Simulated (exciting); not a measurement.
Consider MgSe, space group Fm-3m.

```cif
data_structure
_symmetry_space_group_name_H-M 'P 1'
_symmetry_Int_Tables_number 1
_cell_length_a 3.8544
_cell_length_b 3.8544
_cell_length_c 3.8544
_cell_angle_alpha 60.000
_cell_angle_beta 60.000
_cell_angle_gamma 60.000
_cell_volume 40.49
loop_
_atom_site_label
_atom_site_type_symbol
_atom_site_fract_x
_atom_site_fract_y
_atom_site_fract_z
_atom_site_occupancy
Se1 Se 0.50000 0.50000 0.50000 1
Mg2 Mg 0.00000 0.00000 0.00000 1
```

Absorber: atom 1, with 6 Mg at 2.73 Å (octahedral, site symmetry m-3m). Method: exciting, all-electron LAPW+lo, PBE, exchange and screened direct term (singlet BSE), 5×5×5 shifted k points, 17 conduction bands, |G+q| up to 3 bohr⁻¹, full RPA screening with nempty = 38, Lorentzian half width 1.17 eV.

The database entry behind the starting cell differs from later determinations by our own check (0.1 to 0.3 % short, probably kX units), so it need not match the best structure at ambient conditions.

What does the Se K spectrum look like, and is there a bound core exciton?

Bound core exciton? Undecided on this mesh: the first bright state (over 5 % of the brightest) lies at 0.32 eV from the Kohn–Sham onset and at 0.18 eV from the lowest bare transition of its own mesh; weaker or dark states reach down to -0.22 eV. Maxima (height): 4.7 eV (1.00) and 15.6 eV (0.51).

Energy from the Kohn–Sham onset, core level to the lowest empty state found on the meshes used; Im ε in relative units:

| E (eV) | Im ε |
| --- | --- |
| -8.0 | 0.03 |
| -7.5 | 0.03 |
| -7.0 | 0.03 |
| -6.5 | 0.03 |
| -6.0 | 0.04 |
| -5.5 | 0.04 |
| -5.0 | 0.04 |
| -4.5 | 0.05 |
| -4.0 | 0.06 |
| -3.5 | 0.06 |
| -3.0 | 0.08 |
| -2.5 | 0.09 |
| -2.0 | 0.11 |
| -1.5 | 0.13 |
| -1.0 | 0.16 |
| -0.5 | 0.21 |
| 0.0 | 0.29 |
| 0.5 | 0.40 |
| 1.0 | 0.53 |
| 1.5 | 0.67 |
| 2.0 | 0.79 |
| 2.5 | 0.85 |
| 3.0 | 0.89 |
| 3.5 | 0.94 |
| 4.0 | 0.98 |
| 4.5 | 1.00 |
| 5.0 | 1.00 |
| 5.5 | 0.98 |
| 6.0 | 0.93 |
| 6.5 | 0.85 |
| 7.0 | 0.77 |
| 7.5 | 0.70 |
| 8.0 | 0.66 |
| 8.5 | 0.63 |
| 9.0 | 0.60 |
| 9.5 | 0.55 |
| 10.0 | 0.50 |
| 10.5 | 0.45 |
| 11.0 | 0.42 |
| 11.5 | 0.39 |
| 12.0 | 0.38 |
| 12.5 | 0.38 |
| 13.0 | 0.40 |
| 13.5 | 0.42 |
| 14.0 | 0.44 |
| 14.5 | 0.47 |
| 15.0 | 0.50 |
| 15.5 | 0.51 |
| 16.0 | 0.50 |
| 16.5 | 0.49 |
| 17.0 | 0.47 |
| 17.5 | 0.44 |
| 18.0 | 0.40 |
| 18.5 | 0.37 |
| 19.0 | 0.33 |

Binding energies aren't converged on 125 k points. Exchange and the short-range direct term aren't converged in the kernel cutoff. The zero comes from the unshifted 4×4×4 ground-state mesh; it is exact only where the band minimum lies on that mesh. The structure is a published determination, not relaxed.

Measured cost of this study's runs, whether or not they are used above (exciting, PBE, LAPW, MgSe, 2 atoms), all on 4 MPI ranks of Arm Neoverse V2, shared host:

| run | k-mesh | empty bands | runs | wall time |
| --- | --- | --- | --- | --- |
| SCF | 4×4×4 | – | 2 | 15 to 18 s each |
| core-level BSE | 5×5×5 | 17 | 1 | 11 min |

Each time is that of one step. Some steps read the files of earlier runs, which need not all be listed here.

[Banner, clock and machine lines of the logs are left out without a mark of their own.]

[Logs are printed without paths, hosts, clocks, repeated set-up lines and the standing remarks that a program may print on its own settings, such as how far it seeks lower states.]

[Hosts, paths, dates, database ids (printed as entryN), source tags and the programs' standing remarks are cut or masked in the printed files.]
